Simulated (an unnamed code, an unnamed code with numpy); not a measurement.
# MgI2: band edges against volume, part 2 of 2

Aim: follow the gap, extrema and masses of MgI2 with volume.

unnamed code; DFT LDA, scalar-relativistic, plane waves, PAW.

So far, gap (eV): step 5 (effective masses, V/V0 1.06) 3.48; step 8 (V/V0 1.03) 3.46.

The database entry behind the starting cell has ideal inner coordinates that were not refined, so it need not match the best structure at ambient conditions.

### 9. Another volume, V/V0 0.97

The cell differs from the one that the last finished run ended in (a 4.119 → 4.098 Å, b 4.119 → 4.098 Å, c 7.161 → 6.811 Å).

File input.yaml:

```yaml
crystal:
  lattice:
    - [4.0981788608, 0.0, 0.0]
    - [-2.0490894304, 3.5491270027, 0.0]
    - [0.0, 0.0, 6.8105002988]
  atoms:
    - { symbol: Mg, position: [0.0, 0.0, 0.0] }
    - { symbol: I, position: [0.3333333333, 0.6666666667, 0.2388216771] }
    - { symbol: I, position: [0.6666666667, 0.3333333333, 0.7611783229] }
kpoints:
  mp_grid: { grid: [6, 6, 4] }
hamiltonian:
  xc: lda
scf:
  occupations: { method: gaussian, width: 0.02 }
output:
  forces: true
  stress: true
  eigenvalues: true
relax:
  adjacent_minimum: "off"
  f_tol: 0.001
  max_steps: 60
  cell: { stress_tol: 0.02, fix: [volume] }
```

Command:

```console
$ dft run input.yaml --threads 4 --pin off --max-ram 8192MiB --backend cpu --events-out ev --progress --plain --runs-dir out
```

Elapsed: 3.8 s, on 4 threads of Arm Neoverse V2, shared host; peak memory 0.47 GiB; 13 s of CPU time.

The steps of the relaxation:

| step | energy less that of the first step (eV) | largest force component (eV/Å) | pressure (GPa) | volume (Å³) |
| --- | --- | --- | --- | --- |
| 1 | 0.0000 | 0.1563 | 0.04 | 99.06 |
| 2 | -0.0005 | 0.1418 | -0.80 | 99.06 |
| 3 | -0.0044 | 0.0017 | -0.42 | 99.06 |
| 4 | -0.0044 | 0.0004 | -0.42 | 99.06 |
| 5* | -0.0044 | 0.0004 | -0.42 | 99.06 |

Relaxation steps marked * repeat the geometry before them on a plane-wave basis chosen anew for their cell, so energy and pressure can jump there.

Forces are held to the 12 operations that the run works with; a distortion that breaks them can't arise in this run.

| conventional cell, symmetrised | before | after | change |
| --- | --- | --- | --- |
| a (Å) | 4.098 | 4.097 | -0.0 % |
| b (Å) | 4.098 | 4.097 | -0.0 % |
| c (Å) | 6.811 | 6.815 | +0.1 % |
| volume (Å³/atom) | 33.02 | 33.02 | +0.0 % |

The atoms that moved most (Å, as changes of fractional coordinates times the final cell):

| atom | dx | dy | dz | length |
| --- | --- | --- | --- | --- |
| I2 | 0.000 | 0.000 | 0.028 | 0.028 |
| I3 | 0.000 | 0.000 | -0.028 | 0.028 |

The relaxed structure:

```xyz
3
Lattice="4.0968 0.0000 0.0000 -2.0484 3.5479 0.0000 0.0000 0.0000 6.8152" Properties=species:S:1:pos:R:3 pbc="T T T"
Mg    0.0000    0.0000    0.0000
I     0.0000    2.3653    1.6555
I     2.0484    1.1826    5.1597
```

The relaxation ends with a largest force component of 3.9e-4 eV/Å.

### 10. Band mesh and path, band mesh 12×12×6, V/V0 0.97

File input.yaml:

```yaml
crystal:
  lattice:
    - [4.096769425, 0.0, 0.0]
    - [-2.0483847125, 3.5479063955, 0.0]
    - [0.0, 0.0, 6.8151872183]
  atoms:
    - { symbol: Mg, position: [0.0, 0.0, 0.0] }
    - { symbol: I, position: [0.3333333333, 0.6666666667, 0.2429152467] }
    - { symbol: I, position: [0.6666666667, 0.3333333333, 0.7570847533] }
kpoints:
  mp_grid: { grid: [6, 6, 4] }
  band_path:
    path:
      - [[0.0, 0.0, 0.0], [0.5, 0.0, 0.0], [0.33333333, 0.33333333, 0.0], [0.0, 0.0, 0.0], [0.0, 0.0, 0.5], [0.5, 0.0, 0.5], [0.33333333, 0.33333333, 0.5], [0.0, 0.0, 0.5]]
      - [[0.5, 0.0, 0.5], [0.5, 0.0, 0.0]]
      - [[0.33333333, 0.33333333, 0.5], [0.33333333, 0.33333333, 0.0]]
    npoints: 8
hamiltonian:
  xc: lda
scf:
  occupations: { method: gaussian, width: 0.01 }
  n_extra_bands: 9
output:
  eigenvalues: true
  boltztrap: { nscf_kmesh: [12, 12, 6] }
checkpoint:
  read: start.run
  write: ck
  compress: false
  write_wavefunctions: false
  write_every: 100000
```

Wall time 3.5 s (4 threads); peak memory 0.47 GiB.

### 11. Effective masses, V/V0 0.97

input.yaml, the sections that differ from step 10:

```yaml
kpoints:
  mp_grid: { grid: [6, 6, 4] }
output:
  eigenvalues: true
  eigenstates:
    kpoints:
      - [0.0, -0.531651837, 0.319681804]
      - [0.005216169, -0.534259921, 0.319681804]
      - [0.0, -0.527134502, 0.319681804]
      - [0.0, -0.531651837, 0.32835917]
      - [0.003688388, -0.530301793, 0.319681804]
      - [0.003688388, -0.536690269, 0.319681804]
      - [0.003688388, -0.533496031, 0.325817628]
      - [0.003688388, -0.533496031, 0.31354598]
      [... 204 more points cut here ...]
# crystal, hamiltonian, scf, checkpoint: as in step 10
```

Elapsed: 4.8 s, on 4 threads; peak memory 0.61 GiB.

At V/V0 = 0.97 the gap is 3.38 eV, from Γ to k = (0, 0.47, 0.32), against 3.46 eV (Γ to k = (0, 0.48, 0.33)) at 1.03.

### 12. Another volume, V/V0 0.94

The cell differs from the one that the last finished run ended in (a 4.097 → 4.055 Å, b 4.097 → 4.055 Å, c 6.815 → 6.740 Å).

File input.yaml:

```yaml
crystal:
  lattice:
    - [4.055486393, 0.0, 0.0]
    - [-2.0277431965, 3.512154241, 0.0]
    - [0.0, 0.0, 6.739552428]
  atoms:
    - { symbol: Mg, position: [0.0, 0.0, 0.0] }
    - { symbol: I, position: [0.3333333333, 0.6666666667, 0.2388216771] }
    - { symbol: I, position: [0.6666666667, 0.3333333333, 0.7611783229] }
kpoints:
  mp_grid: { grid: [6, 6, 4] }
hamiltonian:
  xc: lda
scf:
  occupations: { method: gaussian, width: 0.02 }
output:
  forces: true
  stress: true
  eigenvalues: true
relax:
  adjacent_minimum: "off"
  f_tol: 0.001
  max_steps: 60
  cell: { stress_tol: 0.02, fix: [volume] }
```

Run time: 4.4 s. Hardware: 4 threads; peak memory 0.47 GiB.

Relaxation path:

| step | energy less that of the first step (eV) | largest force component (eV/Å) | pressure (GPa) | volume (Å³) |
| --- | --- | --- | --- | --- |
| 1 | 0.0000 | 0.3319 | 1.18 | 95.99 |
| 2 | -0.0001 | 0.3184 | -0.71 | 95.99 |
| 3 | -0.0195 | 0.0112 | 0.06 | 95.99 |
| 4 | -0.0196 | 0.0016 | 0.07 | 95.99 |
| 5 | -0.0196 | 0.0009 | 0.06 | 95.99 |
| 6* | -0.0196 | 0.0009 | 0.06 | 95.99 |

Relaxation steps marked * repeat the geometry before them on a plane-wave basis chosen anew for their cell, so energy and pressure can jump there.

Forces are held to the 12 operations that the run works with; a distortion that breaks them can't arise in this run.

| conventional cell, symmetrised | before | after | change |
| --- | --- | --- | --- |
| a (Å) | 4.055 | 4.075 | +0.5 % |
| b (Å) | 4.055 | 4.075 | +0.5 % |
| c (Å) | 6.740 | 6.674 | -1.0 % |
| volume (Å³/atom) | 32.00 | 32.00 | -0.0 % |

The atoms that moved most (Å, as changes of fractional coordinates times the final cell):

| atom | dx | dy | dz | length |
| --- | --- | --- | --- | --- |
| I3 | 0.000 | 0.000 | -0.062 | 0.062 |
| I2 | 0.000 | 0.000 | 0.062 | 0.062 |

Final coordinates:

```
Mg I
1.0
     4.07523    0.00000    0.00000
    -2.03761    3.52925    0.00000
     0.00000    0.00000    6.67442
Mg I
1 2
Direct
  0.00000 0.00000 0.00000
  0.33333 0.66667 0.24812
  0.66667 0.33333 0.75188
```

The relaxation ends with a largest force component of 9.3e-4 eV/Å.

### 13. Bands over the whole zone, band mesh 12×12×6, V/V0 0.94

File input.yaml:

```yaml
crystal:
  lattice:
    - [4.0752255204, 0.0, 0.0]
    - [-2.0376127602, 3.5292488268, 0.0]
    - [0.0, 0.0, 6.6744219469]
  atoms:
    - { symbol: Mg, position: [0.0, 0.0, 0.0] }
    - { symbol: I, position: [0.3333333333, 0.6666666667, 0.2481211395] }
    - { symbol: I, position: [0.6666666667, 0.3333333333, 0.7518788605] }
kpoints:
  mp_grid: { grid: [6, 6, 4] }
  band_path:
    path:
      - [[0.0, 0.0, 0.0], [0.5, 0.0, 0.0], [0.33333333, 0.33333333, 0.0], [0.0, 0.0, 0.0], [0.0, 0.0, 0.5], [0.5, 0.0, 0.5], [0.33333333, 0.33333333, 0.5], [0.0, 0.0, 0.5]]
      - [[0.5, 0.0, 0.5], [0.5, 0.0, 0.0]]
      - [[0.33333333, 0.33333333, 0.5], [0.33333333, 0.33333333, 0.0]]
    npoints: 8
hamiltonian:
  xc: lda
scf:
  occupations: { method: gaussian, width: 0.01 }
  n_extra_bands: 9
output:
  eigenvalues: true
  boltztrap: { nscf_kmesh: [12, 12, 6] }
checkpoint:
  read: start.run
  write: ck
  compress: false
  write_wavefunctions: false
  write_every: 100000
```

Run time: 3.5 s. Hardware: 4 threads; peak memory 0.47 GiB; 13 s of CPU time.

### 14. Effective masses, V/V0 0.94

input.yaml, the sections that differ from step 13:

```yaml
kpoints:
  mp_grid: { grid: [6, 6, 4] }
output:
  eigenvalues: true
  eigenstates:
    kpoints:
      - [0.0, -0.537819009, 0.317701332]
      - [0.005188738, -0.540413378, 0.317701332]
      - [0.0, -0.53332543, 0.317701332]
      - [0.0, -0.537819009, 0.32619947]
      - [0.003668992, -0.536476065, 0.317701332]
      - [0.003668992, -0.542830945, 0.317701332]
      - [0.003668992, -0.539653505, 0.323710423]
      - [0.003668992, -0.539653505, 0.311692241]
      [... 204 more points cut here ...]
# crystal, hamiltonian, scf, checkpoint: as in step 13
```

Elapsed: 4.7 s, on 4 threads; peak memory 0.59 GiB.

Principal masses from central differences at 0.008 and 0.03 1/Å; none where several bands meet, where no mass tensor could be fitted or where the gap at the point is too small for a parabola. Band extrema:

| band | point | k1 | k2 | k3 | valleys in the zone | degeneracy | E - E_VBM (eV) | direct gap there (eV) | m1 (m_e) | m2 (m_e) | m3 (m_e) | DOS mass of one valley (m_e) | conductivity mass (m_e) | non-parabolicity (1/eV) |
| --- | --- | --- | --- | --- | --- | --- | --- | --- | --- | --- | --- | --- | --- | --- |
| conduction | (0,0.46,0.32) | 0 | 0.4622 | 0.3177 | 6 | 1 | 3.288 | 4.032 | 0.251 | 0.635 | 0.644 | 0.468 | 0.422 | - |
| conduction | Γ | 0 | 0 | 0 | 1 | 1 | 3.582 | 3.582 | 0.201 | 0.201 | 0.245 | 0.215 | 0.214 | - |
| conduction | K | 0.3333 | 0.3333 | 0 | 2 | 1 | 3.602 | 5.135 | 0.38 | 0.68 | 0.68 | 0.56 | 0.538 | - |
| valence | Γ | 0 | 0 | 0 | 1 | 1 | 0 | 3.582 | 0.2 | 2.87 | 2.87 | 1.18 | 0.526 | - |

At V/V0 = 0.94 the gap is 3.29 eV, from Γ to k = (0, 0.46, 0.32), against 3.38 eV (Γ to k = (0, 0.47, 0.32)) at 0.97.

### 15. Another volume, V/V0 0.9

The cell differs from the one that the last finished run ended in (a 4.075 → 3.997 Å, b 4.075 → 3.997 Å, c 6.674 → 6.643 Å).

File input.yaml:

```yaml
crystal:
  lattice:
    - [3.9971259566, 0.0, 0.0]
    - [-1.9985629783, 3.4616126205, 0.0]
    - [0.0, 0.0, 6.6425669661]
  atoms:
    - { symbol: Mg, position: [0.0, 0.0, 0.0] }
    - { symbol: I, position: [0.3333333333, 0.6666666667, 0.2388216771] }
    - { symbol: I, position: [0.6666666667, 0.3333333333, 0.7611783229] }
kpoints:
  mp_grid: { grid: [6, 6, 4] }
hamiltonian:
  xc: lda
scf:
  occupations: { method: gaussian, width: 0.02 }
output:
  forces: true
  stress: true
  eigenvalues: true
relax:
  adjacent_minimum: "off"
  f_tol: 0.001
  max_steps: 60
  cell: { stress_tol: 0.02, fix: [volume] }
```

Elapsed: 5.1 s, on 4 threads; peak memory 0.47 GiB.

The relaxation ends with a largest force component of 2.0e-4 eV/Å.

### 16. Band mesh and path, band mesh 12×12×6, V/V0 0.9

File input.yaml:

```yaml
crystal:
  lattice:
    - [4.0359093808, 0.0, 0.0]
    - [-2.0179546904, 3.4952000512, 0.0]
    - [0.0, 0.0, 6.5155157118]
  atoms:
    - { symbol: Mg, position: [0.0, 0.0, 0.0] }
    - { symbol: I, position: [0.3333333333, 0.6666666667, 0.2542548001] }
    - { symbol: I, position: [0.6666666667, 0.3333333333, 0.7457451999] }
kpoints:
  mp_grid: { grid: [6, 6, 4] }
  band_path:
    path:
      - [[0.0, 0.0, 0.0], [0.5, 0.0, 0.0], [0.33333333, 0.33333333, 0.0], [0.0, 0.0, 0.0], [0.0, 0.0, 0.5], [0.5, 0.0, 0.5], [0.33333333, 0.33333333, 0.5], [0.0, 0.0, 0.5]]
      - [[0.5, 0.0, 0.5], [0.5, 0.0, 0.0]]
      - [[0.33333333, 0.33333333, 0.5], [0.33333333, 0.33333333, 0.0]]
    npoints: 8
hamiltonian:
  xc: lda
scf:
  occupations: { method: gaussian, width: 0.01 }
  n_extra_bands: 9
output:
  eigenvalues: true
  boltztrap: { nscf_kmesh: [12, 12, 6] }
checkpoint:
  read: start.run
  write: ck
  compress: false
  write_wavefunctions: false
  write_every: 100000
```

Run time: 3.4 s. Hardware: 4 threads; peak memory 0.46 GiB.

### 17. Curvature at the band edges, V/V0 0.9

input.yaml, the sections that differ from step 16:

```yaml
kpoints:
  mp_grid: { grid: [6, 6, 4] }
output:
  eigenvalues: true
  eigenstates:
    kpoints:
      - [0.0, 0.454933369, 0.317579831]
      - [0.005138679, 0.452364029, 0.317579831]
      - [0.0, 0.459383596, 0.317579831]
      - [0.0, 0.454933369, 0.325875643]
      - [0.003633595, 0.456263357, 0.317579831]
      - [0.003633595, 0.449969786, 0.317579831]
      - [0.003633595, 0.453116571, 0.323445856]
      - [0.003633595, 0.453116571, 0.311713805]
      [... 204 more points cut here ...]
# crystal, hamiltonian, scf, checkpoint: as in step 16
```

Elapsed: 4.6 s, on 4 threads; peak memory 0.58 GiB.

At V/V0 = 0.9 the gap is 3.19 eV, from Γ to k = (0, 0.45, 0.32), against 3.29 eV (Γ to k = (0, 0.46, 0.32)) at 0.94.

### 18. Another volume, V/V0 0.85

The cell differs from the one that the last finished run ended in (a 4.036 → 3.922 Å, b 4.036 → 3.922 Å; other edges change by under 0.2 %).

File input.yaml:

```yaml
crystal:
  lattice:
    - [3.9216904081, 0.0, 0.0]
    - [-1.960845204, 3.3962835192, 0.0]
    - [0.0, 0.0, 6.5172054718]
  atoms:
    - { symbol: Mg, position: [0.0, 0.0, 0.0] }
    - { symbol: I, position: [0.3333333333, 0.6666666667, 0.2388216771] }
    - { symbol: I, position: [0.6666666667, 0.3333333333, 0.7611783229] }
kpoints:
  mp_grid: { grid: [6, 6, 4] }
hamiltonian:
  xc: lda
scf:
  occupations: { method: gaussian, width: 0.02 }
output:
  forces: true
  stress: true
  eigenvalues: true
relax:
  adjacent_minimum: "off"
  f_tol: 0.001
  max_steps: 60
  cell: { stress_tol: 0.02, fix: [volume] }
```

Run time: 3.6 s. Hardware: 4 threads; peak memory 0.46 GiB; 13 s of CPU time.

The relaxation ends with a largest force component of 1.1e-4 eV/Å.

### 19. Band mesh and path, band mesh 12×12×8, V/V0 0.85

File input.yaml:

```yaml
crystal:
  lattice:
    - [3.9724544628, 0.0, 0.0]
    - [-1.9862272314, 3.4402464802, 0.0]
    - [0.0, 0.0, 6.3517028211]
  atoms:
    - { symbol: Mg, position: [0.0, 0.0, 0.0] }
    - { symbol: I, position: [0.3333333333, 0.6666666667, 0.2607100504] }
    - { symbol: I, position: [0.6666666667, 0.3333333333, 0.7392899496] }
kpoints:
  mp_grid: { grid: [6, 6, 4] }
  band_path:
    path:
      - [[0.0, 0.0, 0.0], [0.5, 0.0, 0.0], [0.33333333, 0.33333333, 0.0], [0.0, 0.0, 0.0], [0.0, 0.0, 0.5], [0.5, 0.0, 0.5], [0.33333333, 0.33333333, 0.5], [0.0, 0.0, 0.5]]
      - [[0.5, 0.0, 0.5], [0.5, 0.0, 0.0]]
      - [[0.33333333, 0.33333333, 0.5], [0.33333333, 0.33333333, 0.0]]
    npoints: 8
hamiltonian:
  xc: lda
scf:
  occupations: { method: gaussian, width: 0.01 }
  n_extra_bands: 9
output:
  eigenvalues: true
  boltztrap: { nscf_kmesh: [12, 12, 8] }
checkpoint:
  read: start.run
  write: ck
  compress: false
  write_wavefunctions: false
  write_every: 100000
```

Elapsed: 3.8 s, on 4 threads; peak memory 0.48 GiB; 14 s of CPU time.

The electronic bands at the labelled points (eV, zero at the Fermi level of the run; v1 is the highest filled band, c1 the lowest empty one):

| point | v4 | v3 | v2 | v1 | c1 | c2 | c3 | c4 |
| --- | --- | --- | --- | --- | --- | --- | --- | --- |
| Γ | -2.38 | -1.81 | -1.81 | -1.59 | 2.14 | 2.84 | 5.05 | 5.05 |
| halfway | -3.72 | -3.06 | -2.05 | -2.00 | 2.72 | 3.71 | 4.25 | 5.32 |
| M | -4.44 | -3.53 | -3.19 | -2.29 | 1.76 | 3.19 | 3.38 | 4.89 |
| halfway | -4.25 | -4.16 | -3.28 | -3.10 | 1.97 | 3.69 | 4.64 | 5.37 |
| K | -4.59 | -4.07 | -3.70 | -3.70 | 1.59 | 5.79 | 5.79 | 6.00 |
| halfway | -4.43 | -3.06 | -2.56 | -2.19 | 3.01 | 4.44 | 4.63 | 4.78 |
| Γ | -2.38 | -1.81 | -1.81 | -1.59 | 2.14 | 2.84 | 5.05 | 5.05 |
| halfway | -2.30 | -2.30 | -1.89 | -1.89 | 2.78 | 2.99 | 4.85 | 4.85 |
| A | -2.12 | -2.12 | -2.07 | -2.07 | 3.08 | 3.28 | 4.70 | 4.70 |
| halfway | -3.19 | -3.06 | -2.69 | -2.49 | 2.47 | 3.63 | 4.78 | 5.19 |
| L | -3.11 | -3.04 | -2.90 | -2.87 | 1.69 | 2.98 | 3.55 | 3.86 |
| halfway | -4.22 | -3.98 | -2.50 | -2.50 | 2.47 | 3.33 | 4.09 | 4.88 |
| H | -5.36 | -4.78 | -2.37 | -2.37 | 3.33 | 3.57 | 3.57 | 5.09 |
| halfway | -3.46 | -3.33 | -2.71 | -2.68 | 2.88 | 3.98 | 4.90 | 5.16 |
| A | -2.12 | -2.12 | -2.07 | -2.07 | 3.08 | 3.28 | 4.70 | 4.70 |
| jump to L | -3.11 | -3.04 | -2.90 | -2.87 | 1.69 | 2.98 | 3.55 | 3.86 |
| halfway | -3.90 | -3.39 | -2.80 | -2.51 | 1.59 | 2.71 | 4.30 | 4.81 |
| M | -4.44 | -3.53 | -3.19 | -2.29 | 1.76 | 3.19 | 3.38 | 4.89 |
| jump to H | -5.36 | -4.78 | -2.37 | -2.37 | 3.33 | 3.57 | 3.57 | 5.09 |
| halfway | -5.08 | -4.38 | -2.95 | -2.95 | 2.26 | 4.47 | 4.47 | 5.97 |
| K | -4.59 | -4.07 | -3.70 | -3.70 | 1.59 | 5.79 | 5.79 | 6.00 |

The path shows an indirect gap of 3.15 eV (valence top at Γ, conduction bottom between L and M). The least direct gap is 3.73 eV.

### 20. Curvature at the band edges, V/V0 0.85

input.yaml, the sections that differ from step 19:

```yaml
kpoints:
  mp_grid: { grid: [6, 6, 4] }
output:
  eigenvalues: true
  eigenstates:
    kpoints:
      - [0.0, 0.447703699, 0.319493499]
      - [0.005057886, 0.445174756, 0.319493499]
      - [0.0, 0.452083956, 0.319493499]
      - [0.0, 0.447703699, 0.327580739]
      - [0.003576466, 0.449012776, 0.319493499]
      - [0.003576466, 0.442818156, 0.319493499]
      - [0.003576466, 0.445915466, 0.325212041]
      - [0.003576466, 0.445915466, 0.313774958]
      [... 204 more points cut here ...]
# crystal, hamiltonian, scf, checkpoint: as in step 19
```

Wall time 4.5 s (4 threads); peak memory 0.57 GiB.

Principal masses from central differences at 0.008 and 0.03 1/Å; none where several bands meet, where no mass tensor could be fitted or where the gap at the point is too small for a parabola. Band extrema:

| band | point | k1 | k2 | k3 | valleys in the zone | degeneracy | E - E_VBM (eV) | direct gap there (eV) | m1 (m_e) | m2 (m_e) | m3 (m_e) | DOS mass of one valley (m_e) | conductivity mass (m_e) | non-parabolicity (1/eV) |
| --- | --- | --- | --- | --- | --- | --- | --- | --- | --- | --- | --- | --- | --- | --- |
| conduction | (0,0.45,0.32) | 0 | 0.4477 | 0.3195 | 6 | 1 | 3.093 | 4.115 | 0.237 | 0.396 | 0.629 | 0.389 | 0.36 | - |
| conduction | K | 0.3333 | 0.3333 | 0 | 2 | 1 | 3.172 | 5.287 | 0.315 | 0.528 | 0.528 | 0.444 | 0.431 | - |
| conduction | Γ | 0 | 0 | 0 | 1 | 1 | 3.73 | 3.73 | 0.192 | 0.192 | 0.229 | 0.204 | 0.203 | - |
| valence | Γ | 0 | 0 | 0 | 1 | 1 | 0 | 3.73 | 0.172 | 2.28 | 2.28 | 0.965 | 0.449 | - |

At V/V0 = 0.85 the gap is 3.09 eV, from Γ to k = (0, 0.45, 0.32), against 3.19 eV (Γ to k = (0, 0.45, 0.32)) at 0.9.

### 21. The series

This step: DFT LDA, scalar-relativistic, plane waves, PAW (unnamed code with numpy post-processing).

Series, by row:

| V/V0 | pressure (GPa) | gap (eV) | VBM | CBM | electron conductivity mass (m_e) | hole conductivity mass (m_e) |
| --- | --- | --- | --- | --- | --- | --- |
| 1.03 | -0.82 | 3.459 | Γ | general | 0.494 | 2.15 |
| 1.06 | -0.8 | 3.475 | Γ | general | 0.515 | 2.13 |
| 0.97 | -0.42 | 3.38 | Γ | general | 0.445 | 0.586 |
| 0.94 | 0.06 | 3.288 | Γ | general | 0.422 | 0.526 |
| 0.9 | 1.03 | 3.188 | Γ | general | 0.391 | 0.48 |
| 0.85 | 2.9 | 3.093 | Γ | general | 0.36 | 0.449 |

Gap against pressure:

| pressure (GPa) | gap (eV) |
| --- | --- |
| -0.82 | 3.46 |
| -0.80 | 3.48 |
| -0.42 | 3.38 |
| 0.06 | 3.29 |
| 1.03 | 3.19 |
| 2.90 | 3.09 |

### 22. Outcome

| Property | Result |
| --- | --- |
| V/V0, first and last | 1.03 and 0.85 |
| pressure (GPa), first and last | -0.82 and 2.9 |
| gap (eV), first and last | 3.459 and 3.093 |
| electron conductivity mass (m_e), first and last | 0.494 and 0.36 |
| hole conductivity mass (m_e), first and last | 2.15 and 0.449 |

**Reading.** A parabola through the 4 points from -0.8 to 0.1 GPa with the conduction minimum at a point off the standard path gives a gap of 3.30 eV and a slope of -182 meV/GPa at zero pressure. A real crystal may change phase within this range. Semilocal functionals usually give gaps that are too small, and light masses that are too light along with them. Spin–orbit coupling is left out, which can shift and split bands of the heavier elements. If the crystal is layered, the relaxed spacing and all that follows from it lack the dispersion forces that bind the layers.

[Launcher and loader lines and one remark on files are left out of these logs.]

[Logs are printed without paths, hosts, clocks, repeated set-up lines and the standing remarks that a program may print on its own settings, such as how far it seeks lower states.]

[Hosts, paths, dates, database ids (printed as entryN), source tags and the programs' standing remarks are cut or masked in the printed files.]
